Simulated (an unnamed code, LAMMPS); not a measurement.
## Zn2+ FSI- in dimethyl sulfoxide and dimethyl carbonate and a fluorinated ether (TTE) at 330 K (89 atoms) in motion

Wanted: a short trajectory of Zn2+ FSI- in dimethyl sulfoxide and dimethyl carbonate and a fluorinated ether (TTE) at 330 K (89 atoms) with its pair distributions.

Program: the unnamed code. Level of theory: Kohn-Sham DFT, PBE+D4, PAW (set soft_2), plane waves. Results are calculated unless marked as measured.

Most raw output is cut from this account.

## (1) Set-up

The cell holds 89 atoms: 20 F, 18 C, 17 O, 26 H, 5 S, 2 N and 1 Zn. Its edges and angles: a = 10.662 Å, b = 10.662 Å, c = 10.662 Å, α = 90.0°, β = 90.0°, γ = 90.0°. 1 dimethyl sulfoxide, 2 dimethyl carbonate, 2 a fluorinated ether (TTE), 1 Zn2+, 2 FSI- placed at random, at 1.57 g/cm³; overlaps pushed apart, then 10 ps at 550 K with divalent ions of Li, Roberts, Chakravorty and Merz (J. Chem. Theory Comput. 9, 2733 (2013)); MMFF94 bonds, angles, torsions, charges and radii (Halgren, J. Comput. Chem. 17, 490 (1996)) in harmonic and 12-6 forms; charges of ions scaled by 0.8. Snapshot after 30 ps at 330 K and fixed volume.

Limits known from the start: The network of contacts between molecules at the start is that of the classical potential that made the cell. The density was typed from a rule of thumb and may lie off the real one at this temperature. Sampling is at Γ alone, for a cell whose shortest periodic width is 11 Å.

## (2) Making the structure

A classical potential supplies the starting structure, since it reaches far longer times than DFT.

This step: classical MD, divalent ions of Li, Roberts, Chakravorty and Merz (J. Chem. Theory Comput. 9, 2733 (2013)); MMFF94 bonds, angles, torsions, charges and radii (Halgren, J. Comput. Chem. 17, 490 (1996)) in harmonic and 12-6 forms; charges of ions scaled by 0.8 (LAMMPS 22 Jul 2025 - Update 4).

Input file in.lmp:

```
# Zn2+ FSI- in dimethyl sulfoxide and dimethyl carbonate and a fluorinated ether (TTE)
units real
atom_style full
boundary p p p
bond_style harmonic
angle_style harmonic
dihedral_style opls
improper_style harmonic
special_bonds lj 0 0 0.5 coul 0 0 0.75
read_data data.lmp
neigh_modify delay 0 every 1 check yes one 4000
comm_modify cutoff 12.0
timestep 0.5
thermo_style custom step time temp pe press density
thermo_modify norm yes
# push overlapping molecules apart
pair_style soft 2.6
pair_coeff * * 0.0
variable a equal ramp(1,60)
fix ad all adapt 1 pair soft a * * v_a
velocity all create 550 369273 mom yes dist gaussian
fix lim all nve/limit 0.03
fix lan all langevin 550 550 50 369274 zero yes
thermo 1000
run 3000 post no
unfix ad
pair_style lj/cut/coul/long 9.0
pair_modify mix arithmetic tail yes
pair_coeff 1 1 0.0801 2.5590   # F
pair_coeff 2 2 0.0678 3.3680   # C
pair_coeff 3 3 0.0763 3.0430   # O
pair_coeff 4 4 0.0216 2.5400   # H
pair_coeff 5 5 0.0678 3.4070   # C
pair_coeff 6 6 0.0763 2.9870   # O
# [... 23 lines left out ...]
compute msd all msd com yes
thermo 7500
fix md all nvt temp 330 330 100
run 30000 post no
print "== T330: mean square displacement over the hold $(c_msd[4]:%.2f) A^2"
unfix md
uncompute msd
write_dump all custom T330.dump id type xs ys zs modify sort id
```

Launch:

```sh
$ lmp -in in.lmp -log none -nocite
```

The input also reads data.lmp (atoms, bonds and types; not printed here).

## (3) Single point at the start

A single point comes first, to see the forces before anything moves.

Input file input.yaml:

```yaml
crystal:
  lattice:
    - [10.66172, 0.0, 0.0]
    - [0.0, 10.66172, 0.0]
    - [0.0, 0.0, 10.66172]
  atoms:
    - { symbol: F, position: [0.6749, 0.52983, 0.02332] }
    - { symbol: C, position: [0.55008, 0.52401, 0.0671] }
    - { symbol: F, position: [0.48367, 0.49638, 0.96056] }
    - { symbol: C, position: [0.54686, 0.40825, 0.15376] }
    - { symbol: F, position: [0.62857, 0.42702, 0.24804] }
    - { symbol: F, position: [0.58627, 0.29675, 0.0932] }
    - { symbol: O, position: [0.4311, 0.37688, 0.20827] }
    - { symbol: C, position: [0.45262, 0.33079, 0.33095] }
    - { symbol: C, position: [0.3278, 0.28357, 0.38615] }
    - { symbol: F, position: [0.24599, 0.37901, 0.38922] }
    - { symbol: F, position: [0.27893, 0.19485, 0.30529] }
    - { symbol: C, position: [0.34924, 0.21477, 0.50655] }
    - { symbol: F, position: [0.39295, 0.29068, 0.59972] }
    - { symbol: F, position: [0.23168, 0.17555, 0.55365] }
    - { symbol: H, position: [0.51299, 0.6109, 0.10804] }
    - { symbol: H, position: [0.48907, 0.39488, 0.39842] }
    - { symbol: H, position: [0.52126, 0.25754, 0.32946] }
    - { symbol: H, position: [0.41365, 0.12856, 0.49879] }
    - { symbol: F, position: [0.20498, 0.89316, 0.13098] }
    - { symbol: C, position: [0.26742, 0.8877, 0.24434] }
    - { symbol: F, position: [0.23594, 0.77968, 0.29697] }
    - { symbol: C, position: [0.40316, 0.89122, 0.22484] }
    - { symbol: F, position: [0.44737, 0.79133, 0.15479] }
    - { symbol: F, position: [0.47148, 0.88698, 0.32766] }
    - { symbol: O, position: [0.44112, 0.00433, 0.15852] }
    - { symbol: C, position: [0.57007, 0.98595, 0.10088] }
    - { symbol: C, position: [0.67531, 0.94667, 0.18754] }
    - { symbol: F, position: [0.66671, 0.01566, 0.29489] }
    - { symbol: F, position: [0.65576, 0.82742, 0.22815] }
    - { symbol: C, position: [0.80108, 0.96383, 0.1147] }
    - { symbol: F, position: [0.81135, 0.08865, 0.09389] }
    - { symbol: F, position: [0.8997, 0.93736, 0.19696] }
    - { symbol: H, position: [0.23029, 0.96094, 0.30604] }
    - { symbol: H, position: [0.59984, 0.06482, 0.04155] }
    - { symbol: H, position: [0.56046, 0.91981, 0.02397] }
    - { symbol: H, position: [0.80778, 0.89874, 0.03085] }
    - { symbol: C, position: [0.12094, 0.51082, 0.65312] }
    - { symbol: O, position: [0.10853, 0.40651, 0.73909] }
    - { symbol: C, position: [0.21358, 0.37954, 0.80184] }
    - { symbol: O, position: [0.31505, 0.43119, 0.79309] }
    - { symbol: O, position: [0.19341, 0.28104, 0.87713] }
    - { symbol: C, position: [0.30333, 0.24033, 0.94717] }
    - { symbol: H, position: [0.19898, 0.49271, 0.58774] }
    - { symbol: H, position: [0.1501, 0.58843, 0.7144] }
    - { symbol: H, position: [0.02764, 0.5117, 0.60318] }
    - { symbol: H, position: [0.28011, 0.16534, 0.01622] }
    - { symbol: H, position: [0.37858, 0.20047, 0.89322] }
    - { symbol: H, position: [0.34236, 0.31404, 0.00286] }
    - { symbol: C, position: [0.16681, 0.80584, 0.87686] }
    - { symbol: O, position: [0.0572, 0.76957, 0.94687] }
    - { symbol: C, position: [0.06562, 0.65434, 0.99239] }
    - { symbol: O, position: [0.16758, 0.59515, 0.98564] }
    - { symbol: O, position: [0.95119, 0.61962, 0.04118] }
    - { symbol: C, position: [0.96408, 0.51818, 0.12317] }
    - { symbol: H, position: [0.25177, 0.78362, 0.92841] }
    - { symbol: H, position: [0.17542, 0.9036, 0.87485] }
    - { symbol: H, position: [0.18178, 0.75712, 0.78475] }
    - { symbol: H, position: [0.87486, 0.51335, 0.17432] }
    - { symbol: H, position: [0.96093, 0.43243, 0.06877] }
    - { symbol: H, position: [0.05007, 0.51544, 0.18936] }
    - { symbol: C, position: [0.86807, 0.86616, 0.58014] }
    - { symbol: S, position: [0.99548, 0.97082, 0.60976] }
    - { symbol: C, position: [0.99428, 0.03147, 0.45373] }
    - { symbol: O, position: [0.11295, 0.89231, 0.61959] }
    - { symbol: H, position: [0.88263, 0.77546, 0.63819] }
    - { symbol: H, position: [0.85953, 0.84663, 0.48277] }
    - { symbol: H, position: [0.78087, 0.91634, 0.60781] }
    - { symbol: H, position: [0.08261, 0.09172, 0.4378] }
    - { symbol: H, position: [0.89837, 0.06991, 0.44709] }
    - { symbol: H, position: [0.00284, 0.94676, 0.39337] }
    - { symbol: "N", position: [0.53523, 0.76818, 0.57463] }
    - { symbol: S, position: [0.48543, 0.79041, 0.71171] }
    - { symbol: O, position: [0.43184, 0.67899, 0.77323] }
    - { symbol: O, position: [0.55692, 0.86378, 0.79988] }
    - { symbol: F, position: [0.3605, 0.87307, 0.69158] }
    - { symbol: S, position: [0.45992, 0.65463, 0.51993] }
    - { symbol: O, position: [0.44895, 0.54298, 0.59593] }
    - { symbol: O, position: [0.49228, 0.63225, 0.39074] }
    - { symbol: F, position: [0.31905, 0.70323, 0.51218] }
    - { symbol: "N", position: [0.77844, 0.33623, 0.77763] }
    - { symbol: S, position: [0.76348, 0.47832, 0.74081] }
    - { symbol: O, position: [0.79763, 0.50402, 0.61364] }
    - { symbol: O, position: [0.64913, 0.54247, 0.78135] }
    - { symbol: F, position: [0.87565, 0.54793, 0.81565] }
    - { symbol: S, position: [0.65138, 0.272, 0.732] }
    - { symbol: O, position: [0.63488, 0.21948, 0.60881] }
    - { symbol: O, position: [0.54193, 0.34172, 0.76574] }
    - { symbol: F, position: [0.63547, 0.14882, 0.8178] }
    - { symbol: Zn, position: [0.47398, 0.504, 0.77688] }
kpoints:
  mp_grid: { grid: [1, 1, 1] }
hamiltonian:
  xc: pbe
  dispersion: d4
scf:
  occupations: { method: fixed }
output:
  forces: true
  stress: true
```

Launch:

```sh
$ dft run input.yaml --threads 4 --pin off --max-ram 8192MiB --backend cpu --events-out ev --progress --plain --runs-dir out
```

It took 8.8 s on 4 threads of Arm Neoverse V2, shared host; peak memory 1.3 GiB.

The run gave:

```yaml
free_energy: -39318.2751 eV
free_energy_per_atom: -441.7784 eV/atom
scf_cycles: 11
pressure: 1.92 GPa
r_m_s_force_component: 1.012 eV/Å
longest_force: 5.19 eV/Å
fermi_energy: 0.7553 eV
```

The r.m.s. force component of 1.0 eV/Å and the pressure of 1.9 GPa set the starting point.

Neighbours are counted within 1.34 Å (H-C), 1.62 Å (F-C), 1.98 Å (F-S), 2.38 Å (F-Zn), 1.85 Å (C-C), 1.73 Å (C-O), 2.17 Å (C-S), 1.93 Å (O-S), 2.38 Å (O-Zn), 1.98 Å (S-N).

Length of the force by element and coordination:

```
element  coordination  atoms  mean length of the force (eV/Å)  spread  least  most
      C           all     18                             2.15   0.951  0.360  5.19
      C             3      2                             1.99   0.177   1.81  2.17
      C             4     16                             2.17    1.00  0.360  5.19
      F           all     20                             1.25   0.533  0.386  2.36
      F             1     19                             1.21   0.523  0.386  2.36
      F             2      1                             1.92       0   1.92  1.92
      H           all     26                             1.09   0.459  0.339  2.09
      N           all      2                             1.09  0.0036   1.09  1.10
      O           all     17                             1.45   0.724  0.209  2.95
      O             1      6                             1.31   0.894  0.209  2.95
      O             2     11                             1.52   0.597  0.522  2.71
      S           all      5                             3.07   0.977   1.25  4.06
      S             3      1                             1.25       0   1.25  1.25
      S             4      4                             3.52   0.395   3.02  4.06
     Zn           all      1                             1.46       0   1.46  1.46
```

## (4) Dynamics at 330 K

A Langevin thermostat couples each atom to a heat bath, at the price of damped dynamics. The time step is 0.5 fs, short enough for the stretching of bonds to hydrogen.

input.yaml: that of step 3 with these lines changed.

```diff
@@ -17 +17,8 @@
   stress: true
+md:
+  timestep: 0.5
+  n_steps: 460
+  ensemble: nvt_langevin
+  temperature: 330
+  initial_velocities: maxwell_boltzmann
+  seed: 4565
```

The job ended after 39 min (4 threads; peak memory 1.4 GiB; 2.5 h of CPU time).

The program notes that the SCF threshold is loose for the stress and it switched symmetry off.

Rows from the run:

| time (fs) | T (K) | potential (meV/atom) |
| --- | --- | --- |
| 0.0 | 326 | 0.0 |
| 15.5 | 453 | -19.2 |
| 30.5 | 480 | -20.5 |
| 46.0 | 473 | -22.8 |
| 61.5 | 415 | -19.9 |
| 76.5 | 406 | -18.7 |
| 92.0 | 400 | -22.5 |
| 107.5 | 424 | -30.1 |
| 122.5 | 380 | -28.0 |
| 138.0 | 370 | -29.4 |
| 153.5 | 369 | -31.1 |
| 168.5 | 345 | -34.6 |
| 184.0 | 325 | -34.7 |
| 199.5 | 363 | -33.6 |
| 214.5 | 346 | -34.6 |
| 230.0 | 315 | -33.4 |

Mean square displacement from the first frame to the last: F 0.52 Å², C 0.37 Å², O 0.32 Å², H 0.93 Å², S 0.10 Å², N 0.27 Å², Zn 0.025 Å².

Mean square displacement against time lag:

```
time lag (fs)   C (Å²)   F (Å²)  H (Å²)   N (Å²)   O (Å²)   S (Å²)  Zn (Å²)
          0.5   2.2e-5   1.5e-5  2.1e-4   2.5e-5   1.7e-5   8.1e-6   7.7e-6
         10.0  0.00649  0.00551  0.0409  0.00882  0.00589  0.00265  0.00286
         14.5   0.0109   0.0109  0.0612   0.0168   0.0112  0.00478  0.00575
         24.0   0.0192   0.0259  0.0851   0.0356   0.0248  0.00937   0.0145
         33.5   0.0299   0.0438   0.143   0.0524   0.0413   0.0141   0.0265
         43.0   0.0431   0.0626   0.196   0.0637   0.0584   0.0188   0.0400
         48.0   0.0504   0.0727   0.222   0.0675   0.0671   0.0215   0.0472
         57.5   0.0654   0.0924   0.275   0.0747   0.0833   0.0268   0.0605
         67.0   0.0820    0.112   0.314   0.0852   0.0991   0.0319   0.0717
         72.0   0.0909    0.123   0.335   0.0923    0.107   0.0346   0.0768
         81.5    0.108    0.142   0.373    0.106    0.122   0.0404   0.0845
         91.0    0.123    0.161   0.392    0.113    0.136   0.0463   0.0884
        100.5    0.140    0.181   0.415    0.115    0.149   0.0525   0.0902
        105.0    0.149    0.190   0.429    0.114    0.156   0.0554   0.0901
        115.0    0.168    0.211   0.450    0.114    0.170   0.0610   0.0875
```

The drift taken off is the plain mean over atoms, not the centre of mass, so with hydrogen in the cell the heavy atoms' values at short lags are too large.

Over the second half of 230 fs the temperature averages 359 K with swings of 31 K r.m.s. From first frame to last H has the largest mean square displacement, 0.93 Å² at the end; the farthest move is 2.23 Å. The run spans 0.23 ps, too short for its means to be equilibrium values.

## (5) Local order late in the run

The g(r) is a mean over the second half; what follows it is taken at the last frame.

Bonds before and after, by the cutoffs listed below:

| pair | bonds before | bonds after | mean before (Å) | mean after (Å) | spread before (Å) | spread after (Å) |
| --- | --- | --- | --- | --- | --- | --- |
| H-C | 26 | 26 | 1.103 | 1.099 | 0.030 | 0.029 |
| F-C | 16 | 16 | 1.370 | 1.362 | 0.029 | 0.028 |
| F-S | 4 | 4 | 1.607 | 1.594 | 0.010 | 0.016 |
| C-C | 6 | 6 | 1.519 | 1.579 | 0.033 | 0.055 |
| C-O | 14 | 14 | 1.385 | 1.389 | 0.079 | 0.083 |
| C-S | 2 | 2 | 1.785 | 1.774 | 0.001 | 0.065 |
| O-S | 9 | 9 | 1.452 | 1.451 | 0.024 | 0.030 |
| O-Zn | 5 | 5 | 1.915 | 2.059 | 0.042 | 0.070 |
| S-N | 4 | 4 | 1.576 | 1.568 | 0.011 | 0.046 |

Density 1.57 g/cm³, 13.62 Å³ an atom.

Mean of 14 frames. g(r), total and by pair (bins of 0.2 Å):

```
r (Å)  total   H-H   H-F    H-C   H-O   H-S   H-N
 1.00   1.32  0.00  0.00  11.15  0.00  0.00  0.00
 1.20   1.54  0.00  0.00  10.95  0.00  0.00  0.00
 1.40   2.15  0.00  0.00   0.00  0.00  0.00  0.00
 1.60   0.83  0.81  0.00   0.00  0.00  0.00  0.00
 1.80   0.73  7.57  0.02   0.00  0.00  0.00  0.00
 2.00   0.68  0.56  1.75   0.14  2.61  0.00  0.00
 2.20   0.98  0.09  0.43   1.44  1.90  0.64  0.00
 2.40   1.29  0.30  0.83   0.47  0.75  2.53  0.00
 2.60   0.86  0.44  1.32   0.78  0.78  0.69  0.00
 2.80   0.85  0.58  1.46   0.89  1.05  0.03  0.08
 3.00   0.79  0.60  1.19   0.94  0.92  0.41  0.58
 3.20   0.88  0.81  0.94   0.81  1.01  0.79  0.72
 3.40   0.87  0.62  0.93   0.61  1.02  1.28  0.23
 3.60   0.85  0.55  0.83   0.87  1.00  1.60  1.22
 3.80   0.91  0.58  1.10   1.04  1.10  1.19  0.59
 4.00   0.95  0.68  1.02   0.95  1.11  0.74  0.92
 4.20   1.03  0.90  1.30   0.82  1.32  1.15  1.06
 4.40   0.96  0.89  0.98   0.76  0.89  1.19  1.06
 4.60   1.02  0.95  1.01   0.85  0.95  0.86  1.48
 4.80   1.00  0.96  1.00   1.04  0.96  0.91  1.18
 5.00   1.10  1.18  1.10   1.14  0.80  1.06  1.59
 5.20   1.13  1.07  1.10   1.11  0.90  0.92  1.43
```

Bonds by pair of elements; cutoffs follow the first minimum of g(r), held within bounds set by covalent radii, and pairs that aren't listed don't count as bonded:

```csv
pair A-B,cutoff (Å),bonds,mean length (Å),spread (Å),shortest (Å),B about A,A about B
H-C,1.34,26,1.10,0.029,1.03,1,1.44
F-C,1.62,16,1.36,0.028,1.31,0.8,0.889
F-S,1.98,4,1.59,0.016,1.58,0.2,0.8
C-C,1.85,6,1.58,0.055,1.48,0.667,0.667
C-O,1.73,14,1.39,0.083,1.25,0.778,0.824
C-S,2.21,2,1.77,0.065,1.71,0.111,0.4
O-S,1.93,9,1.45,0.03,1.41,0.529,1.8
O-Zn,2.5,5,2.06,0.07,2.00,0.294,5
S-N,2.02,4,1.57,0.046,1.5,0.8,2
```

How many atoms have how many bonded neighbours:

```
element  mean   1   2  3   4  5
      C  3.89   0   0  2  16  0
      F     1  20   0  0   0  0
      H     1  26   0  0   0  0
      N     2   0   2  0   0  0
      O  1.65   6  11  0   0  0
      S   3.8   0   0  1   4  0
     Zn     5   0   0  0   0  1
```

Bond angles (no mean is given where the spread exceeds 20°):

```
 angle  count  mean (°)  spread (°)
 C-C-F     20       109         3.7
 H-C-H     20       111         4.9
 H-C-O     16       108         4.2
O-Zn-O     10         -           -
 F-C-H      8       110         2.5
```

Bond length by coordination (bonds to H left out):

```
element  coordination  atoms  mean bond length (Å)
      C             3      2                  1.32
      C             4     16                  1.47
      O             1      6                  1.41
      O             2     11                  1.56
      S             3      1                  1.68
      S             4      4                  1.51
```

Rings of the network by King's shortest-path rule, up to 12 atoms, one path for each pair of neighbours; H, halogens, alkali and alkaline-earth atoms are left out, and the last column divides by all other atoms, bonded or not:

| ring size (atoms) | rings | per network atom |
| --- | --- | --- |
| 6 | 2 | 0.047 |

With the cutoffs above, 89 % of C atoms have 4, all F atoms have 1, all H atoms have 1 and all N atoms have 2 bonded neighbours. The C-C-F angle averages 109° with a spread of 4°. All rings counted have 6 atoms.

(Part 1 of 2 ends here.)

[Logs are printed without paths, hosts, clocks, repeated set-up lines and the standing remarks that a program may print on its own settings, such as how far it seeks lower states.]

[Hosts, paths, dates, database ids (printed as entryN), source tags and the programs' standing remarks are cut or masked in the printed files.]

[The MMFF94 radii named for the starting cell were scaled by 0.96; in molecules described by MMFF94, hydrogen bound to N, O or S took a small fixed 12-6 site in their place.]
